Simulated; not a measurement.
# Ni_Mg in MgH2 (P4_2/mnm), charge +1, part 2 of 2

How does the lattice of MgH2 (P4_2/mnm) respond to Ni_Mg at charge +1, and which states lie at the filling edge? The model is a cell of 72 host atoms with 1 Mg taken out and 1 Ni put in.

Plane-wave PAW DFT, PBEsol; relaxation and single points of a defect supercell at fixed charge in a uniform background.

So far: Starting point; Relaxation, PBEsol.

### 2. Relaxation, PBEsol (continued)

Level of this step: plane-wave PAW DFT, PBEsol; relaxation of all atoms of a defect supercell at fixed charge in a uniform background.

The steps of the relaxation:

| step | energy less that of the first step (eV) | largest force component (eV/Å) |
| --- | --- | --- |
| 1 | 0.0000 | 0.9315 |
| 2 | -1.1848 | 0.4677 |
| 3 | -1.3607 | 0.1485 |
| 4 | -1.2811 | 0.2014 |
| 5 | -1.3842 | 0.0423 |
| 6 | -1.3862 | 0.0069 |

Relaxation step 4 was tried and not accepted.

The atoms that moved most (Å, from the sites as typed, ahead of the random displacement, the mean shift of all atoms taken out):

| atom | dx | dy | dz | length |
| --- | --- | --- | --- | --- |
| H34 | 0.105 | -0.047 | -0.253 | 0.278 |
| H28 | 0.107 | -0.045 | 0.251 | 0.277 |
| H54 | -0.108 | 0.042 | -0.248 | 0.274 |
| H48 | -0.106 | 0.044 | 0.248 | 0.274 |
| H15 | 0.169 | 0.170 | -0.002 | 0.240 |
| H71 | -0.165 | -0.171 | 0.002 | 0.237 |
| Mg61 | -0.064 | -0.059 | 0.007 | 0.087 |
| H53 | 0.048 | -0.072 | -0.001 | 0.087 |

The largest force component ends at 0.0069 eV/Å, within the tolerance of 0.02 eV/Å. The energy fell by 1.39 eV, counted from the randomly displaced start.

Neighbours of Ni68 at the end:

| atom | distance (Å) |
| --- | --- |
| H71 | 1.689 |
| H48 | 1.689 |
| H34 | 1.689 |
| H54 | 1.689 |
| H15 | 1.689 |
| H28 | 1.690 |
| Mg62 | 2.946 |
| Mg56 | 2.947 |

### 3. Single point on the relaxed structure

Defect states can disperse in a cell of this size, so the energy is taken again at a 2×2×2 shifted mesh, on the relaxed structure. This run also reports how far each state near the gap is spread, and the spin density at the nuclei.

The sampling is now a 2×2×2 shifted mesh.

File qp1_M3.point/input.yaml:

```yaml
crystal:
  checkpoint: "../qp1_M3.relax.run"
  host: checkpoint
total_charge: 1
basis:
  ecutwfc: 420
  xc_grid: 2
hamiltonian:
  xc: pbesol
kpoints:
  mp_grid: { grid: [2, 2, 2], shift: [0.5, 0.5, 0.5] }
magnetization:
  spin_polarized: true
  initial_magnetization: 3
  spin_locking: { lock_magnetization: hard }
scf:
  occupations: { method: fermi_dirac, width: 0.01 }
  max_iter: 80
output:
  forces: true
  eigenvalues: true
  charged_corrections:
    epsilon: [4.16, 4.16, 4.21]
    static_epsilon: [11.89, 11.89, 8.5]
    defect_position: [0.5, 0.5, 0.666667]
  eigenstates: { localisation: true }
  populations: true
  efg: {}
checkpoint:
  read: "../qp1_M3.relax.run"
  write: "../qp1_M3.point.run"
  compress: false
  write_wavefunctions: false
  write_every: 100000
```

Started as:

```console
$ dft run input.yaml --threads 4 --pin off --max-ram 7536MiB --backend cpu --events-out ev --progress --plain --runs-dir out
```

Numbers of over 12 decimals in the logs are rounded to 6 here.

What it wrote:

```text
[...]
crystal.checkpoint: the structure is that of <dir>, a `relax` run, at its step 6: its result, under pbesol at a charge of 1 e; 72 atoms read, 1 with a starting moment; crystal.structure_sha256 for this input is
[...]
Crystal: 72 atoms, lattice volume = 723.489 Å³
Basis set: ecut = 420 eV, 14111 PW (Γ), exchange–correlation on 120×120×128 points (8 copies of the dense FFT grid, shifted against one another)
Bands: 221, of which v1, the nominal top of the filled ones, is band 148 counted from 1 (147 counted from 0)
Symmetry: 1 space group operations
[...]
k-points: 4 of 8 (time reversal used)
[...]
Stability of the state it starts from, as read at its close in the collinear treatment: not read negative (Ritz values of 1 − χ₀K, real part plus size of imaginary part, from 0.73 to 1.0, by its mixing steps under no symmetry); [...]
Starting moments: Σ|m| = 3 μB on 1 of 72 sites; this step starts from the density that it was given
[...]
iter 1 solved again at ethr=1.29e-5 eV; its pass at ethr=3.10e-3 eV (dr2=3.82e-2 eV) is discarded
[...]
SCF iter  24: F=-50546.775055 eV  HF=-50546.775055 eV  |F-HF|=1.81e-9  |Δ(HF+E_count)|=   1.21e-6  Δρ=5.17e-7 (↑4.96e-8 ↓5.17e-7)  dr2=2.01e-9  dr2_m=3.75e-10  M=3.000 μB ∫|m|=3.113 μB  ethr=4.93e-12  ⟨swp⟩=1.0  Hψ=4392  notcnv=0
SCF 1 converged in 24 iterations: F = -50546.775055 eV  dr2 = 2.01e-9
[...]
SCF converged after 24 iterations
[...]
an eigenvalue changed by more than its tolerance at an iteration that met the thresholds in force, so the SCF went on 2 times, its first undamped step at iteration 22: the last check found none over its tolerance
Magnetization: 3.0000 μB (149.0000 up, 146.0000 down)
Absolute magnetization: 3.1136 μB (∫|ρ↑−ρ↓|, with the PAW one-centre terms)
[...]
Per-site moments (μB) at R_I (Å): [(0.000678187, 0.793113), (0.000976378, 0.799389), (0.00407339, 0.784788), [... 69 left out ...]
Free energy (F): -50546.775055 eV
[...]
Internal energy: -50546.769091 eV  (E = F + TS)
E sigma→0 (E₀):  -50546.772073 eV
Entropy (-TS):   -0.005964 eV (-0.083 meV/atom)
Fermi energy:    2.748739 (↑ 4.617126, ↓ 2.015705) eV
[...]
--- Forces (eV/Å), atoms counted from 1 ---
  atom   1  Mg    -0.02141287    -0.02377671     0.00488398
  atom   2  Mg     0.00178643     0.00576341     0.03355848
  [... 10 atoms left out ...]
  atom  13  Mg    -0.01789511     0.00252340     0.01383696
  [... 1 atom left out ...]
  atom  15  H     -0.01859883    -0.00070662     0.00049951
  [... 12 atoms left out ...]
  atom  28  H     -0.00978280    -0.01249776     0.02138822
  [... 5 atoms left out ...]
  atom  34  H     -0.01050066    -0.01308083    -0.01387579
  [... 13 atoms left out ...]
  atom  48  H      0.00821773     0.00917550     0.01613694
  [... 5 atoms left out ...]
  atom  54  H      0.00729930     0.00985417    -0.01876906
  [... 1 atom left out ...]
  atom  56  Mg    -0.00245346     0.00142001    -0.03115891
  [... 5 atoms left out ...]
  atom  62  Mg     0.00244650     0.00484504     0.02644771
  [... 5 atoms left out ...]
  atom  68  Ni     0.00520395     0.00332523    -0.00334633
  [... 2 atoms left out ...]
  atom  71  H      0.01670449    -0.00111561     0.00136745
  [... 1 atom left out ...]
  max |Σ_I F_I| component: 1.64e-6 eV/Å
--- PAW observables at the nuclei: V_zz in 10²¹ V/m², potentials from the cell's mean, atoms counted from 1 ---
  [... 24 lines on atoms farther from the defect left out ...]
  atom  13  Mg V_zz =    +0.898717   η = 0.0681   by run symmetry: allowed
            electrostatic potential = -1097.069282 V   contact ρ = 7762.761644 e/Å³   contact ρ_s (e/Å³): all electrons +0.214054, valence +0.212548
  [... 2 lines on atoms farther from the defect left out ...]
  atom  15  H  V_zz =    +0.658070   η = 0.6934   by run symmetry: allowed
[...]
atom  28  H  V_zz =    +0.576317   η = 0.9738   by run symmetry: allowed
[...]
atom  34  H  V_zz =    +0.580717   η = 0.9608   by run symmetry: allowed
[...]
atom  48  H  V_zz =    +0.578569   η = 0.9770   by run symmetry: allowed
[...]
atom  54  H  V_zz =    +0.577600   η = 0.9798   by run symmetry: allowed
[...]
atom  56  Mg V_zz =    +1.309825   η = 0.3477   by run symmetry: allowed
[...]
atom  62  Mg V_zz =    +1.310495   η = 0.3456   by run symmetry: allowed
[...]
atom  68  Ni V_zz =    +3.821963   η = 0.0587   by run symmetry: allowed
[...]
atom  71  H  V_zz =    +0.659953   η = 0.6939   by run symmetry: allowed
[...]
F Makov-Payne    = n/a  (the rows are of the electrons' constant alone; dft place-levels tells what screens the charge)
[...]
--- Band table (eV; the first three rows and the last of 8) ---
[...]
[... further k-points left out ...]
--- Löwdin populations: 72 sites ---
  site symbol       q [e]    m [muB]
     0     Mg      8.5589    -0.0007
     1     Mg      8.5623    -0.0005
  [... 10 atoms left out ...]
    12     Mg      8.5692     0.0099
  [... 1 atom left out ...]
    14      H      1.5137     0.1146
  [... 12 atoms left out ...]
    27      H      1.5075     0.1241
  [... 5 atoms left out ...]
    33      H      1.5072     0.1241
  [... 13 atoms left out ...]
    47      H      1.5077     0.1237
  [... 5 atoms left out ...]
    53      H      1.5077     0.1239
  [... 1 atom left out ...]
    55     Mg      8.5608     0.0156
  [... 5 atoms left out ...]
    61     Mg      8.5608     0.0156
  [... 5 atoms left out ...]
    67     Ni     17.2385     1.1361
  [... 2 atoms left out ...]
    70      H      1.5140     0.1139
  [... 1 atom left out ...]
  spilling = 0.007294 (of n_electrons = 295.000000)
```

Run time: 5.1 min. Hardware: 4 threads of Arm Neoverse N1, shared host; peak memory 3.3 GiB; 19 min of CPU time.

Reading the cycles: dr2 is the Hartree energy of the density residual (eV), the measure of convergence; HF is the Harris–Foulkes estimate of the energy, which meets the free energy F at convergence.

Under PBEsol at a 2×2×2 shifted mesh the largest force component on this structure is 0.03 eV/Å.

From eigenstates.tsv, first k-point; energies on the run's zero. The participation number counts the atoms that a state is spread over, of 72; bands count from 0.

| spin | band | energy (eV) | occupation | participation | largest share on | share |
| --- | --- | --- | --- | --- | --- | --- |
| down | 140 | 1.736 | 1.00 | 22.3 | H30 | 0.07 |
| down | 141 | 1.790 | 1.00 | 19.8 | H42 | 0.14 |
| down | 142 | 1.798 | 1.00 | 19.8 | Ni68 | 0.17 |
| down | 143 | 1.834 | 1.00 | 2.3 | Ni68 | 0.65 |
| down | 144 | 1.928 | 1.00 | 8.3 | Ni68 | 0.33 |
| down | 145 | 1.981 | 0.97 | 2.3 | Ni68 | 0.65 |
| down | 146 | 2.034 | 0.14 | 14.5 | Ni68 | 0.24 |
| down | 147 | 4.338 | 0.00 | 4.9 | Ni68 | 0.42 |
| down | 148 | 4.422 | 0.00 | 5.0 | Ni68 | 0.42 |
| down | 149 | 5.890 | 0.00 | 67.6 | Mg19 | 0.02 |
| down | 150 | 6.517 | 0.00 | 68.5 | Mg56 | 0.03 |
| up | 143 | 1.700 | 1.00 | 25.7 | H58 | 0.07 |
| up | 144 | 1.722 | 1.00 | 16.4 | H22 | 0.15 |
| up | 145 | 1.789 | 1.00 | 34.0 | H17 | 0.06 |
| up | 146 | 1.925 | 1.00 | 43.1 | H11 | 0.05 |
| up | 147 | 3.314 | 1.00 | 6.8 | Ni68 | 0.32 |
| up | 148 | 3.433 | 1.00 | 7.4 | Ni68 | 0.31 |
| up | 149 | 5.833 | 0.00 | 68.0 | Mg19 | 0.02 |
| up | 150 | 6.431 | 0.00 | 55.1 | Mg56 | 0.04 |
| up | 151 | 6.543 | 0.00 | 59.5 | H24 | 0.03 |
| up | 152 | 6.556 | 0.00 | 57.8 | Mg14 | 0.04 |
| up | 153 | 6.590 | 0.00 | 48.7 | Mg26 | 0.04 |

Valence electrons by atom (Löwdin), nearest atoms first, with the excess over far atoms of the same element, which can also hold differences between inequivalent host sites (the log counts sites from 0):

| atom | distance from the centre (Å) | electrons | excess |
| --- | --- | --- | --- |
| Ni68 | 0.00 | 17.239 | - |
| H34 | 1.68 | 1.507 | -0.150 |
| H54 | 1.69 | 1.508 | -0.150 |
| H15 | 1.69 | 1.514 | -0.144 |
| H71 | 1.69 | 1.514 | -0.143 |
| H28 | 1.69 | 1.507 | -0.150 |
| H48 | 1.69 | 1.508 | -0.150 |
| Mg56 | 2.94 | 8.561 | 0.000 |

The largest moments in the atoms' spheres: Ni68 1.15, H28 0.05, H54 0.05, H48 0.05, H34 0.05, H15 0.05 μB.

Isotropic hyperfine couplings from the contact spin densities (Fermi contact term with core polarisation, no dipolar part), the largest:

| atom | isotope | distance from the centre (Å) | contact spin density (e/Å³) | A (MHz) |
| --- | --- | --- | --- | --- |
| H28 | 1H | 1.69 | 0.176 | 38.9 |
| H54 | 1H | 1.69 | 0.176 | 38.9 |
| H48 | 1H | 1.69 | 0.176 | 38.8 |
| H34 | 1H | 1.68 | 0.176 | 38.8 |
| Ni68 | 61Ni | 0.00 | -1.85 | 36.6 |
| H15 | 1H | 1.69 | 0.162 | 35.7 |
| H71 | 1H | 1.69 | 0.160 | 35.4 |
| H17 | 1H | 4.35 | 0.108 | 23.8 |
| H69 | 1H | 4.35 | 0.107 | 23.6 |
| H11 | 1H | 5.32 | 0.0652 | 14.4 |

From the caveats of place-levels on the PBEsol run of this state at a 2×2×2 shifted mesh, each cut to its opening words:

- charge +1 (3 μB): it parts from the run at its places by a charge that spreads by about 3.3 Å along one vector (1.6 Å or more is wide), by its potential at epsilon [4.16, 4.16, [...]
- charge +1 (3 μB): its displacements don't fall off away from the defect: farther atoms stand 0.014 Å off the host's places
- charge +1 (3 μB): its moments are held at its close (magnetization.spin_locking), by a field of 0.727 eV a Bohr magneton, and its energy and levels are of the state that this [...]

### 4. What came out

| Item | Value |
| --- | --- |
| charge | +1 |
| total moment | 3.00 μB, locked in the input |
| energy over the lowest state of this charge, uncorrected | 1.88 eV |
| energy gained in the first finished relaxation of this state as set up | 1.39 eV, from the randomly displaced start |
| largest displacement from the ideal sites | 0.28 Å |
| neighbours of Ni68 | H 1.69, H 1.69, H 1.69, H 1.69, H 1.69, H 1.69 Å |
| correction by place-levels, image charge and alignment (PBEsol) | 0.17 eV |
| move of Ni68 off its site | 0.00 Å |
| states at the filling edge | filled in part |
| largest moment in an atom's sphere | 1.15 μB on Ni68 |

At charge +1 the cell relaxes by 1.39 eV from its start (a figure that depends in part on that start) in its first finished relaxation; after the last one (PBEsol) atoms stand up to 0.28 Å from the ideal sites. place-levels (PBEsol) holds charge +1 at 1 μB (lowest) and 3 μB (1.82 eV over the lowest), and puts (+1/0) at 1.72 eV above the valence top, with a gap of 3.47 eV. Another run of this charge, with another spin or start, lies 1.88 eV lower under PBEsol at a 2×2×2 shifted mesh, so this is not the ground state. The energy fell by 1.386 eV from the randomly displaced start; against the sites as typed, H34 ends farthest off, by 0.28 Å, once the mean shift is taken out. Under PBEsol at a 2×2×2 shifted mesh, some levels at the filling edge are filled in part, under a smearing of 0.01 eV. Keep in mind: the images are only 9.0 Å apart; PBEsol makes the gap too small and tends to spread out bound carriers.

[Logs are printed without paths, hosts, clocks, repeated set-up lines and the standing remarks that a program may print on its own settings, such as how far it seeks lower states.]

[Hosts, paths, dates, database ids (printed as entryN), source tags and the programs' standing remarks are cut or masked in the printed files.]

[A defect's name tells the site on which it was built; relaxed atoms can leave that site.]

[For some hosts the program warned that the k-mesh of the response run may be too coarse for force constants and the static dielectric constant; such warnings are not shown here.]
